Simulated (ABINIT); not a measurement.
**BaF2 (Fm-3m): refractive index against wavelength**

The refractive index of BaF2 (Fm-3m) below the direct gap (6.90 eV on the mesh) is read from one computed spectrum, n = √(Re ε).

The structure is cubic, space group Fm-3m (No. 225). Conventional cell: a = 6.200 Å, b = 6.200 Å, c = 6.200 Å, α = 90.00°, β = 90.00°, γ = 90.00°. Around Ba on site a lie 8 F at 2.68 Å. Around F on site c lie 4 Ba at 2.68 Å.

Method: ABINIT 10.8.3, PBE, independent particles, k-mesh 9×9×9, Lorentzian half width 0.05 eV.

Launch of the response step: `optic optic.abi`. The run took 77 s, its band step included, on 4 threads of Arm Neoverse V1 (shared host).

| wavelength (nm) | photon energy E (eV) | n |
| --- | --- | --- |
| 633 | 1.959 | 1.5780 |
| 532 | 2.331 | 1.5834 |
| 450 | 2.755 | 1.5908 |
| 405 | 3.061 | 1.5972 |
| 365 | 3.397 | 1.6052 |
| 308 | 4.025 | ? |
| 266 | 4.661 | 1.6484 |

In the single-oscillator model n² − 1 = E₀E_d/(E₀² − E²), so 1/(n² − 1) = E₀/E_d − E²/(E₀E_d) is linear in E².

Working, on the rows shown:

| x = E² (eV²) | y = 1/(n² − 1) |
| --- | --- |
| 3.83641 | 0.671103 |
| 5.43137 | 0.663502 |
| 7.59115 | 0.65332 |
| 9.37179 | 0.644725 |
| 11.5384 | 0.634249 |
| 21.7255 | 0.582336 |

Means: x̄ = 9.9158, ȳ = 0.64154. Σ(x − x̄)(y − ȳ) = -1.018, Σ(x − x̄)² = 204.9. Slope = -1.018 / 204.9 = -0.004971; intercept = ȳ − slope · x̄ = 0.69083. Turned back into n, the line misses the rows shown by at most 0.0006.

Task: What does the fit predict for the withheld row, and how well does it do?

Result: At x = 16.204 the line gives y = 0.61028, that is 1.6244. The run gave 1.6238, so the interpolation is off by 0.00057, 0.8 % of the range in the table.

Refitted with all rows, the slope is -0.004955 and the intercept 0.69076. These give E₀ = √(intercept/−slope) = 11.81 eV and E_d = E₀/intercept = 17.1 eV; E₀ is 1.7 times the direct gap. The electronic limit at long wavelengths, without lattice vibrations, is n = √(1 + 1/intercept) = 1.565. Excitons are left out and so are local fields; PBE gaps are as a rule too small. The values come from a sum over the points of one k-mesh and carry its error, which grows as the direct gap shrinks. Spin-orbit coupling is left out.
